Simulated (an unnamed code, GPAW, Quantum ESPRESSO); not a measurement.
# Bands by layer and vacuum level of the (311) face of fcc Al (9-atom slab), part 5 of 7

Wanted: the bands by layer, the work function or ionisation potential, and valence spectra of the (311) face of fcc Al (9-atom slab).

unnamed code, Quantum ESPRESSO 7.5 and GPAW 26.7.0; DFT, LDA, plane-wave PAW, default files, scalar-relativistic (the session's first sound run).

So far, work function, upper face (eV): step 3 (relaxing the atoms, LDA) 4.48; step 4 (bands by layer, LDA) 4.47; step 6 (Quantum ESPRESSO: planar potential) 4.48.

## (8) Quantum ESPRESSO: bands

Level of this step: DFT, LDA, plane waves, ultrasoft GBRV pseudopotentials, scalar-relativistic (Quantum ESPRESSO).

The bands are solved at chosen points on the fixed potential, and their plane-wave coefficients give each state's share by layer.

The input, bands.in:

```
&control
  calculation = 'bands'
  prefix = 'pes'
  outdir = './tmp'
  pseudo_dir = './pp'
  verbosity = 'high'
/
&system
  ibrav = 0
  nat = 9
  ntyp = 1
  ecutwfc = 40.0
  ecutrho = 200.0
  occupations = 'smearing'
  nbnd = 25
  smearing = 'fd'
  degauss = 0.00367
/
&electrons
  conv_thr = 5.4e-08
  mixing_beta = 0.3
  electron_maxstep = 120
  mixing_mode = 'local-TF'
  diago_full_acc = .true.
/
ATOMIC_SPECIES
Al 26.9815 al_lda_v1.uspp.F.UPF
CELL_PARAMETERS angstrom
 2.863506692 -0.000000000 0.000000000
 -4.295260038 4.748588641 0.000000000
 0.000000000 0.000000000 25.768026849
ATOMIC_POSITIONS crystal
Al 0.640217554 0.760145036 0.683901779
Al 0.455842371 0.303894914 0.642601329
Al 0.274565251 0.849710167 0.591702603
Al 0.090909091 0.393939394 0.547384434
Al 0.909090909 0.939393939 0.500000000
Al 0.727272727 0.484848485 0.452615566
Al 0.543616567 0.029077711 0.408297397
Al 0.362339448 0.574892965 0.357398671
Al 0.177964265 0.118642843 0.316098221
K_POINTS crystal
46
 0.50000000 0.00000000 0.00000000 1
 0.46428571 0.00000000 0.00000000 1
 0.42857143 0.00000000 0.00000000 1
 0.39285714 0.00000000 0.00000000 1
 0.35714286 0.00000000 0.00000000 1
 0.32142857 0.00000000 0.00000000 1
 ! [... 38 more points ...]
 0.40000000 -0.40000000 0.00000000 1
 0.45000000 -0.45000000 0.00000000 1
```

The run is started by

```bash
$ OMP_NUM_THREADS=1 mpirun -n 4 pw.x -nk 4 -in bands.in > bands.out
```

The log of the run:

```text
[banner, memory and clock lines left out]
Program PWSCF v.7.5 starts

          URL

     Atomic positions and unit cell read from directory:
     ./tmp/pes.save/

     Message from routine setup:
     using ibrav=0 with symmetry is DISCOURAGED, use correct ibrav instead

     G-vector sticks info

     bravais-lattice index     =            0
     lattice parameter (alat)  =       5.4112  a.u.
     unit-cell volume          =    2364.5065 (a.u.)^3
     number of atoms/cell      =            9
     number of atomic types    =            1
     number of electrons       =        27.00
     number of Kohn-Sham states=           25
     kinetic-energy cutoff     =      40.0000  Ry
     charge density cutoff     =     200.0000  Ry
     Exchange-correlation= SLA  PZ   NOGX NOGC
                           (   1   1   0   0   0   0   0)

     celldm(1)=   5.411243  celldm(2)=   0.000000  celldm(3)=   0.000000
     celldm(4)=   0.000000  celldm(5)=   0.000000  celldm(6)=   0.000000

     crystal axes: (cart. coord. in units of alat)
               a(1) = (   1.000000  -0.000000   0.000000 )
               a(2) = (  -1.500000   1.658312   0.000000 )
               a(3) = (   0.000000   0.000000   8.998766 )

     reciprocal axes: (cart. coord. in units 2 pi/alat)
               b(1) = (  1.000000  0.904534 -0.000000 )
               b(2) = (  0.000000  0.603023 -0.000000 )
               b(3) = ( -0.000000 -0.000000  0.111126 )

     PseudoPot. # 1 for Al read from file:
     ./pp/al_lda_v1.uspp.F.UPF
     Pseudo is Ultrasoft + core correction, Zval =  3.0
     Generated by new atomic code, or converted to UPF format
     Using radial grid of  893 points,  3 beta functions with:
                l(1) =   0
                l(2) =   1
                l(3) =   2
     Q(r) pseudized with  8 coefficients,  rinner =    0.900   0.900   0.900
                                                       0.900   0.900

     atomic species   valence    mass     pseudopotential
     Al                3.00    26.98150     Al( 1.00)

      2 Sym. Ops. (no inversion) found

                                    s                        frac. trans.

      isym =  1     identity

 cryst.   s( 1) = (     1          0          0      )
                  (     0          1          0      )
                  (     0          0          1      )

 cart.    s( 1) = (  1.0000000 -0.0000000  0.0000000 )
                  (  0.0000000  1.0000000  0.0000000 )
                  (  0.0000000  0.0000000  1.0000000 )

      isym =  2     inv. 180 deg rotation - cart. axis [1,0,0]

 cryst.   s( 2) = (    -1          0          0      )
                  (     3          1          0      )
                  (     0          0          1      )

 cart.    s( 2) = ( -1.0000000  0.0000000  0.0000000 )
                  (  0.0000000  1.0000000  0.0000000 )
                  (  0.0000000  0.0000000  1.0000000 )

   Cartesian axes

     site n.     atom                  positions (alat units)
         1        Al     tau(   1) = (  -0.5000000   1.2605579   6.1542721  )
         2        Al     tau(   2) = (   0.0000000   0.5039527   5.7826190  )
         3        Al     tau(   3) = (  -1.0000000   1.4090849   5.3245933  )
         4        Al     tau(   4) = (  -0.5000000   0.6532746   4.9257845  )
         5        Al     tau(   5) = (  -0.5000000   1.5578086   4.4993830  )
         6        Al     tau(   6) = (  -0.0000000   0.8040303   4.0729816  )
         7        Al     tau(   7) = (   0.5000000   0.0482199   3.6741728  )
         8        Al     tau(   8) = (  -0.5000000   0.9533521   3.2161470  )
         9        Al     tau(   9) = (   0.0000000   0.1967469   2.8444939  )

   Crystallographic axes

     site n.     atom                  positions (cryst. coord.)
         1        Al     tau(   1) = (  0.6402176  0.7601450  0.6839018  )
         2        Al     tau(   2) = (  0.4558424  0.3038949  0.6426013  )
         3        Al     tau(   3) = (  0.2745653  0.8497102  0.5917026  )
         4        Al     tau(   4) = (  0.0909091  0.3939394  0.5473844  )
         5        Al     tau(   5) = (  0.9090909  0.9393939  0.5000000  )
         6        Al     tau(   6) = (  0.7272727  0.4848485  0.4526156  )
         7        Al     tau(   7) = (  0.5436166  0.0290777  0.4082974  )
         8        Al     tau(   8) = (  0.3623394  0.5748930  0.3573987  )
         9        Al     tau(   9) = (  0.1779643  0.1186428  0.3160982  )

     number of k points=    46  Fermi-Dirac smearing, width (Ry)=  0.0037
                       cart. coord. in units 2pi/alat
        k(    1) = (   0.5000000   0.4522670   0.0000000), wk =   0.0434783
        k(    2) = (   0.4642857   0.4199622   0.0000000), wk =   0.0434783
        k(    3) = (   0.4285714   0.3876574   0.0000000), wk =   0.0434783
        k(    4) = (   0.3928571   0.3553527   0.0000000), wk =   0.0434783
        k(    5) = (   0.3571429   0.3230479   0.0000000), wk =   0.0434783
        k(    6) = (   0.3214286   0.2907431   0.0000000), wk =   0.0434783
        k(    7) = (   0.2857143   0.2584383   0.0000000), wk =   0.0434783
        k(    8) = (   0.2500000   0.2261335   0.0000000), wk =   0.0434783
        k(    9) = (   0.2142857   0.1938287   0.0000000), wk =   0.0434783
        k(   10) = (   0.1785714   0.1615239   0.0000000), wk =   0.0434783
        k(   11) = (   0.1428571   0.1292191   0.0000000), wk =   0.0434783
        k(   12) = (   0.1071429   0.0969144   0.0000000), wk =   0.0434783
        k(   13) = (   0.0714286   0.0646096   0.0000000), wk =   0.0434783
        k(   14) = (   0.0357143   0.0323048   0.0000000), wk =   0.0434783
        k(   15) = (   0.0000000   0.0000000   0.0000000), wk =   0.0434783
        k(   16) = (   0.0000000   0.0502519   0.0000000), wk =   0.0434783
[...]
cryst. coord.
[...]
k(   39) = (   0.1000000  -0.1000000   0.0000000), wk =   0.0434783
        k(   40) = (   0.1500000  -0.1500000   0.0000000), wk =   0.0434783
        k(   41) = (   0.2000000  -0.2000000   0.0000000), wk =   0.0434783
        k(   42) = (   0.2500000  -0.2500000   0.0000000), wk =   0.0434783
        k(   43) = (   0.3000000  -0.3000000   0.0000000), wk =   0.0434783
        k(   44) = (   0.3500000  -0.3500000   0.0000000), wk =   0.0434783
        k(   45) = (   0.4000000  -0.4000000   0.0000000), wk =   0.0434783
        k(   46) = (   0.4500000  -0.4500000   0.0000000), wk =   0.0434783

     Dense  grid:   112915 G-vectors     FFT dimensions: (  25,  60, 225)

     Smooth grid:    80763 G-vectors     FFT dimensions: (  24,  50, 200)

     The potential is recalculated from file :
     ./tmp/pes.save/charge-density

     negative rho (up, down):  3.291E-04 0.000E+00
     Starting wfcs are   36 randomized atomic wfcs

     Band Structure Calculation
     Davidson diagonalization with overlap

     Computing kpt #:     1  of    12 on this pool

     Computing kpt #:     2  of    12 on this pool

     Computing kpt #:     3  of    12 on this pool

     Computing kpt #:     4  of    12 on this pool

     Computing kpt #:     5  of    12 on this pool

     Computing kpt #:     6  of    12 on this pool

     Computing kpt #:     7  of    12 on this pool

     Computing kpt #:     8  of    12 on this pool

     Computing kpt #:     9  of    12 on this pool

     Computing kpt #:    10  of    12 on this pool

     Computing kpt #:    11  of    12 on this pool

     Computing kpt #:    12  of    12 on this pool

     ethr =  2.00E-10,  avg # of iterations = 50.8

     End of band structure calculation

          k = 0.5000 0.4523 0.0000 ( 10042 PWs)   bands (ev):

    -5.3350  -5.3249  -4.5573  -4.4679  -3.2731  -3.2335  -2.3533  -2.2468
    -1.6903  -1.6078  -1.5757  -1.0123   0.0015   0.1152   0.4414   0.4938
     1.7898   1.8482   2.3029   2.5961   3.6696   3.7384   4.0860   4.1377
     4.3249

          k = 0.4643 0.4200 0.0000 ( 10032 PWs)   bands (ev):

    -5.7437  -4.9293  -4.8370  -4.0193  -3.6725  -3.2931  -2.7624  -2.4849
    -2.0724  -1.4364  -1.0649  -0.8128  -0.0983   0.0086   0.7468   1.0326
     1.2501   1.9566   2.6328   2.8039   3.2491   3.7471   4.0735   4.3664
     4.5835

          k = 0.4286 0.3877 0.0000 ( 10032 PWs)   bands (ev):

    -6.0779  -5.2652  -4.2728  -4.2650  -4.0321  -3.4770  -3.3729  -2.5783
    -2.1782  -1.9141  -0.8545  -0.5483   0.0392   0.5306   0.9175   1.3658
     1.6387   2.1233   2.3033   3.2128   3.5424   3.9410   4.0574   4.6363
     4.7271

          k = 0.3929 0.3554 0.0000 ( 10039 PWs)   bands (ev):

    -6.3325  -5.5361  -5.1674  -4.5013  -4.1047  -3.6151  -3.2240  -2.8039
    -2.3939  -1.6070  -1.4473  -0.2786   0.1070   0.5742   1.4983   1.7395
     2.0033   2.3498   2.8448   3.4624   3.8025   4.2713   4.3640   4.6278
     5.0067

          k = 0.3571 0.3230 0.0000 ( 10051 PWs)   bands (ev):

    -6.5107  -6.0569  -5.6688  -5.2459  -4.3794  -3.9720  -2.8906  -2.6660
    -2.2450  -2.0754  -0.8288  -0.5015  -0.1087   0.7800   1.2538   1.9820
     2.7625   3.0133   3.6868   3.8926   4.0265   4.2806   4.6757   4.8113
     5.1934

          k = 0.3214 0.2907 0.0000 ( 10065 PWs)   bands (ev):

    -6.8370  -6.5862  -6.0012  -5.7725  -4.7148  -4.4838  -3.0137  -2.7252
[...]
5.5510

          k = 0.2857 0.2584 0.0000 ( 10093 PWs)   bands (ev):

[...]
5.7950

          k = 0.2500 0.2261 0.0000 ( 10113 PWs)   bands (ev):

[...]
5.6163

          k = 0.2143 0.1938 0.0000 ( 10107 PWs)   bands (ev):

[...]
5.5351

          k = 0.1786 0.1615 0.0000 ( 10123 PWs)   bands (ev):

[...]
5.5701

          k = 0.1429 0.1292 0.0000 ( 10155 PWs)   bands (ev):

[...]
5.7719

          k = 0.1071 0.0969 0.0000 ( 10149 PWs)   bands (ev):

[...]
5.8753

          k = 0.0714 0.0646 0.0000 ( 10160 PWs)   bands (ev):

[...]
5.9511

          k = 0.0357 0.0323 0.0000 ( 10167 PWs)   bands (ev):

[...]
6.8886

          k = 0.0000 0.0000 0.0000 ( 10165 PWs)   bands (ev):

[...]
6.8301

          k = 0.0000 0.0503 0.0000 ( 10158 PWs)   bands (ev):

[...]
6.9060

[...]
k = 0.1000 0.0302 0.0000 ( 10148 PWs)   bands (ev):

[...]
5.7298

          k = 0.1500 0.0452 0.0000 ( 10144 PWs)   bands (ev):

[...]
5.4158

          k = 0.2000 0.0603 0.0000 ( 10144 PWs)   bands (ev):

[...]
4.9879

          k = 0.2500 0.0754 0.0000 ( 10122 PWs)   bands (ev):

[...]
4.7313

          k = 0.3000 0.0905 0.0000 ( 10109 PWs)   bands (ev):

[...]
4.5231

          k = 0.3500 0.1055 0.0000 ( 10085 PWs)   bands (ev):

[...]
-1.5890  -1.3049  -0.2887  -0.1234   0.2138   0.6557   0.6995   0.9506
     1.6263   1.6949   1.9434   2.3976   2.6351   3.1088   3.5230   4.0885
     4.2878

          k = 0.4000 0.1206 0.0000 ( 10071 PWs)   bands (ev):

    -7.0503  -6.2232  -4.9404  -3.3604  -3.2613  -3.1906  -2.5254  -2.4349
    -1.3601  -1.2341  -1.2071  -0.5477   0.1784   0.3014   0.7013   0.9020
     1.4949   1.8481   2.2679   2.4622   2.8267   3.1986   3.4525   3.8882
     4.4180

          k = 0.4500 0.1357 0.0000 ( 10030 PWs)   bands (ev):

    -6.2350  -5.4131  -4.3439  -4.1317  -3.5279  -2.8330  -2.5106  -2.2381
    -2.0939  -1.6067  -0.8161  -0.6419  -0.4107  -0.2183   0.6529   1.2433
     1.3507   1.6565   2.4481   2.9001   3.1098   3.4116   3.7896   3.8639
     4.4234

     XML data file, pseudopotentials, collected wavefunctions

```

A(k,E), total over k along the path and E. Zero: Fermi level.

Values in eV⁻¹, 12 rows by 16 columns, each cell a mean:
```
2.66 2.85 2.54 1.61 1.42 1.04 2.15 2.85 2.00 2.95 1.46 1.25 1.10 2.14 2.31 2.93
1.95 1.41 2.25 2.26 1.31 1.58 1.66 2.40 2.70 2.43 2.89 2.27 1.41 1.41 2.89 2.55
2.28 2.08 1.49 1.19 1.13 1.54 1.56 2.87 3.08 2.05 1.23 1.28 1.14 1.60 3.07 2.39
2.26 1.40 2.12 1.84 1.00 1.55 0.74 2.54 3.00 2.08 1.65 1.59 1.02 1.17 2.67 2.23
2.16 1.83 1.60 1.93 2.15 1.65 1.41 2.78 3.51 2.14 1.08 1.49 2.12 2.10 2.91 2.42
1.96 1.77 1.47 1.49 1.33 1.16 1.21 2.66 2.42 1.56 0.74 1.28 1.38 1.34 1.77 2.33
2.67 1.62 0.91 1.50 2.25 1.64 1.86 3.22 3.28 1.13 1.40 1.35 2.15 2.61 1.85 2.80
2.13 2.09 1.06 0.73 1.89 0.85 1.42 2.12 0.89 1.00 0.38 0.70 1.99 1.54 1.35 2.53
2.17 1.20 1.08 1.55 2.02 1.51 0.63 1.21 1.30 1.19 1.49 1.45 2.10 2.07 1.61 1.32
1.92 1.67 1.08 1.06 1.08 1.03 1.69 1.28 0.31 1.50 0.73 0.92 0.88 0.49 0.76 1.38
1.47 1.99 1.63 1.76 0.26 1.40 1.02 0.94 0.98 1.48 1.55 1.82 0.39 0.78 0.53 1.10
0.21 1.53 1.72 0.47 0.86 0.95 1.11 0.82 0.69 0.73 1.53 0.97 0.85 0.33 0.86 0.75
```
Columns: k along the path (Å⁻¹) from 0 to 5.27 (not evenly spaced); rows upwards: E (eV) from -7.7 to 3.28.

Peaks of A(k,E) at the labelled points: for each region the eleven nearest the zero at most, each over 6 % of that point's highest, and the highest may be left out; weight and spread sum the levels within three half widths or 0.3 eV, so near peaks share levels. Peaks of the spectral function, the first 40 of 151 rows:

```
point  weight on  E (eV)  A (1/eV)  weight near the peak  rms spread of levels (eV)
(½,0)      total   -3.04     5.838                     2                      0.053
(½,0)      total   -2.98     5.855                     2                      0.053
(½,0)      total    -2.3     9.548                     3                      0.048
(½,0)      total   -1.72     4.307                     1                          0
(½,0)      total   -0.68     5.772                     2                      0.057
(½,0)      total    -0.6     5.879                     2                      0.057
(½,0)      total   -0.24     7.586                     2                      0.026
(½,0)      total    1.12     7.252                     2                      0.029
(½,0)      total     1.6     4.555                     2                      0.147
(½,0)      total     1.9     4.392                     1                          0
(½,0)      total       3     7.145                     2                      0.034
(½,0)        top   -2.96     1.553                 0.464                      0.051
(½,0)        top    -2.3     3.401                 1.094                       0.05
(½,0)        top   -1.72     1.698                 0.398                          0
(½,0)        top    -0.6     2.038                 0.651                      0.056
(½,0)        top   -0.24      2.91                 0.772                      0.026
(½,0)        top    1.12     2.537                 0.698                      0.029
(½,0)        top     1.6     1.756                  0.78                      0.147
(½,0)        top     1.9     1.712                 0.392                          0
(½,0)        top       3     2.773                  0.79                      0.034
(½,0)     middle   -3.96     2.365                 0.617                       0.02
(½,0)     middle   -3.04     3.348                 1.073                      0.051
(½,0)     middle    -2.3     2.746                 0.813                      0.044
(½,0)     middle   -1.72      0.91                 0.203                          0
(½,0)     middle    -0.7     2.167                 0.699                      0.055
(½,0)     middle   -0.24     1.766                 0.455                      0.026
(½,0)     middle    1.12     2.177                 0.605                      0.029
(½,0)     middle     1.6     1.043                  0.44                      0.147
(½,0)     middle     1.9     0.967                 0.216                          0
(½,0)     middle       3     1.597                 0.419                      0.034
    Γ      total   -3.62     5.836                     2                      0.052
    Γ      total   -3.56     5.849                     2                      0.052
    Γ      total   -2.98     4.226                     1                          0
    Γ      total    -2.4     4.293                     1                          0
    Γ      total      -2     4.241                     1                          0
    Γ      total   -0.78     7.514                     2                      0.024
    Γ      total   -0.38     4.283                     1                          0
    Γ      total    1.12     4.149                     1                          0
    Γ      total     1.6     4.157                     1                          0
    Γ      total    2.34     4.092                     1                          0
```

Levels are drawn here with a half width of 0.08 eV, so heights of A(k,E) don't compare between steps with other widths.

(Continued in part 6 of 7.)

[Logs are printed without paths, hosts, clocks, repeated set-up lines and the standing remarks that a program may print on its own settings, such as how far it seeks lower states.]

[Hosts, paths, dates, database ids (printed as entryN), source tags and the programs' standing remarks are cut or masked in the printed files.]

[Maps of the electrostatic potential energy from the unnamed code leave out the sawtooth potential of an applied field or a dipole correction, so their vacuum need not be flat; work functions include it.]
